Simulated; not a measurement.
# SiC (Moissanite): second-harmonic generation and kin

Aim: the second-order susceptibility of SiC (Moissanite), which has no centre of inversion.

Program: an electronic-structure code. Level of theory: DFT, PBE, plane-wave PAW, default files, scalar-relativistic, independent-particle optical response without local fields. Results are calculated unless marked as measured.

Report form: the programs' logs are mostly left out.

**1. Set-up**

Symmetry: P6_3mc, No. 186, hexagonal system. The conventional cell has a = 3.076 Å, b = 3.076 Å, c = 5.048 Å, α = 90.00°, β = 90.00°, γ = 120.00°. Nearest to Si lie 4 C at 1.87 to 1.94 Å. Nearest to C lie 4 Si at 1.87 to 1.94 Å. Farther neighbours are not listed.

**2. Ground state and bands**

First the ground state: is it a metal or has it a gap?

This step: DFT, PBE, plane-wave PAW, default files, scalar-relativistic, ground state.

Input file input.yaml:

```yaml
crystal:
  lattice:
    - [3.076, 0.0, 0.0]
    - [-1.538, 2.663894142, 0.0]
    - [0.0, 0.0, 5.048]
  atoms:
    - { symbol: Si, position: [0.6666666667, 0.3333333333, 0.5] }
    - { symbol: Si, position: [0.3333333333, 0.6666666667, 0.0] }
    - { symbol: C, position: [0.6666666667, 0.3333333333, 0.885] }
    - { symbol: C, position: [0.3333333333, 0.6666666667, 0.385] }
kpoints:
  mp_grid: { grid: [8, 8, 5] }
  band_path:
    path:
      - [[0.0, 0.0, 0.0], [0.5, 0.0, 0.0], [0.33333333, 0.33333333, 0.0], [0.0, 0.0, 0.0], [0.0, 0.0, 0.5], [0.5, 0.0, 0.5], [0.33333333, 0.33333333, 0.5], [0.0, 0.0, 0.5]]
      - [[0.5, 0.0, 0.5], [0.5, 0.0, 0.0]]
      - [[0.33333333, 0.33333333, 0.0], [0.33333333, 0.33333333, 0.5]]
    npoints: 6
scf:
  occupations: { method: fermi_dirac, width: 0.05 }
  n_extra_bands: 8
hamiltonian:
  xc: pbe
  pseudopotentials: { kind: paw }
output:
  forces: true
  stress: true
  populations: true
  write_bands: true
  write_density: true
  write_potential: true
  elf: true
  volumetric_format: npy
```

Started as:

```
$ dft run input.yaml --threads 4 --pin off --max-ram 8192MiB --backend cpu --events-out ev --progress --plain --runs-dir out
```

The job ended after 1.7 s (4 threads of Intel Xeon Platinum 8559C (Emerald Rapids), shared host; peak memory 0.36 GiB).

Read-outs, printed or worked out from the files:

| Property | Result |
| --- | --- |
| free energy | -1774.2649 eV |
| Fermi energy | 11.02 eV |
| gap by band count | 2.580 eV |
| electrons | 16 |
| symmetry operations | 12 |
| pressure | 3.694 GPa |
| gap on the k-mesh | 2.580 eV |
| volume | 41.36 Å³ |
| gap on the path | 2.325 eV |
| least direct gap on the path | 4.079 eV |

There is a gap, 2.32 eV on the path. The cell is left with a pressure of 3.7 GPa and forces up to 0.75 eV/Å, as it stands unrelaxed at this level.

**3. Spectrum**

With the density converged, the vertical transitions are summed over the zone.

This step: DFT, PBE, plane-wave PAW, default files, scalar-relativistic, independent-particle optical response without local fields.

input.yaml, the sections that differ from step 2:

```yaml
kpoints:
  mp_grid: { grid: [8, 8, 5] }
scf:
  occupations: { method: fixed }
output:
  optics:
    e_range: [0, 22]
    de: 0.05
    sigma: 0.1
    nscf_kmesh: { grid: [12, 12, 6] }
    bands: { spectra_wanted_up_to: 22 }
# crystal, hamiltonian: as in step 2
```

Wall time 11 s (4 threads); peak memory 0.73 GiB.

Read-outs, printed or worked out from the files:

```
electronic dielectric constant ε∞, mean over x, y and z (by symmetry where fewer were run) : 7.293
absorption onset, first axis (α over 10⁴ cm⁻¹, or the direct gap if that lies higher)      : 4.678 eV
main peak of Im epsilon, first axis                                                        : 6.505 eV
least direct gap on the mesh                                                               : 4.079 eV
bands summed                                                                               : 31
spectra valid up to                                                                        : 27.46 eV
program's estimate of the k-sum error in Im epsilon                                        : 0.05 %
electrons in the f-sum                                                                     : 13.55
```

The Im ε has structure finer than the step of the table below, so its rows give means over 0.5 eV, whole bins alone (the curve runs from 0 to 22 eV). Peaks (eV: height): E ∥ x or y 6.50: 21.8; E ∥ z 6.50: 22.0, 7.35: 19.3.

Im ε against photon energy; means over each step:

| photon energy (eV) | E ∥ x or y | E ∥ z |
| --- | --- | --- |
| 4.0 | 5.5e-5 | 2.4e-5 |
| 4.5 | 0.0562 | 0.272 |
| 5.0 | 1.51 | 7.48 |
| 5.5 | 4.39 | 11.1 |
| 6.0 | 14.4 | 16.2 |
| 6.5 | 21.4 | 20.1 |
| 7.0 | 18.0 | 14.4 |
| 7.5 | 12.4 | 17.1 |
| 8.0 | 12.9 | 11.8 |
| 8.5 | 11.8 | 9.54 |
| 9.0 | 10.0 | 8.94 |
| 9.5 | 7.89 | 6.17 |
| 10.0 | 6.04 | 5.04 |
| 10.5 | 4.73 | 4.34 |
| 11.0 | 3.84 | 3.66 |
| 11.5 | 3.38 | 3.16 |
| 12.0 | 2.90 | 2.72 |
| 12.5 | 2.42 | 2.34 |
| 13.0 | 2.05 | 1.94 |
| 13.5 | 1.72 | 1.62 |
| 14.0 | 1.42 | 1.32 |
| 14.5 | 1.22 | 1.10 |
| 15.0 | 1.06 | 0.914 |
| 15.5 | 0.904 | 0.796 |
| 16.0 | 0.776 | 0.694 |
| 16.5 | 0.655 | 0.626 |
| 17.0 | 0.560 | 0.580 |
| 17.5 | 0.488 | 0.518 |
| 18.0 | 0.425 | 0.445 |
| 18.5 | 0.385 | 0.379 |
| 19.0 | 0.336 | 0.336 |
| 19.5 | 0.268 | 0.326 |
| 20.0 | 0.232 | 0.306 |
| 20.5 | 0.215 | 0.302 |
| 21.0 | 0.196 | 0.277 |
| 21.5 | 0.185 | 0.243 |

**4. Second-order susceptibility**

The static χ(2) follows from first-order wave functions by the 2n+1 theorem, local fields included.

This step: DFT, PBE, plane-wave PAW, default files, scalar-relativistic, static second-order response by perturbation theory.

input.yaml: that of step 3 with these lines changed.

```diff
@@ -17,8 +17,3 @@
   pseudopotentials: { kind: paw }
-output:
-  optics:
-    e_range: [0, 22]
-    de: 0.05
-    sigma: 0.1
-    nscf_kmesh: { grid: [12, 12, 6] }
-    bands: { spectra_wanted_up_to: 22 }
+dielectric:
+  raman: true
```

Elapsed: 62 s, on 4 threads; peak memory 1.6 GiB; 4 min of CPU time.

Numbers from this step:

| Quantity | Value |
| --- | --- |
| largest chi(2) component at low energy | 12.23 pm/V |

Static second-order susceptibility; symmetry ties some of these components together. Chi2, by row:

| component | χ(2) (pm/V) | d (pm/V) |
| --- | --- | --- |
| xxz | -12.23 | -6.12 |
| yyz | -12.23 | -6.12 |
| zzz | 3.17 | 1.59 |

**5. Results**

```yaml
gap_on_the_path: 2.32 eV
least_direct_gap_on_the_path: 4.08 eV
electronic_dielectric_constant_eps_infinity_mean_over_x_y_and_z_by_symmetry_where_fewer_were_run_independent_particles: 7.29
absorption_onset_first_axis_alpha_over_1e4_cm_minus1_or_the_direct_gap_if_that_lies_higher: 4.68 eV
main_peak_of_im_epsilon_first_axis: 6.50 eV
largest_chi_2_component_at_low_energy_second_order_susceptibility: 12.2 pm/V
```

**Reading.** The largest component at low energy is 12.2 pm/V. In the base spectrum excitons and phonon-assisted transitions are missing, and so are local fields; PBE gaps are as a rule too small, which pulls the onset down and ε∞ up. In the base run ε includes the program's bounded estimate of what the bands above those summed add.

[Logs are printed without paths, hosts, clocks, repeated set-up lines and the standing remarks that a program may print on its own settings, such as how far it seeks lower states.]

[Hosts, paths, dates, database ids (printed as entryN), source tags and the programs' standing remarks are cut or masked in the printed files.]
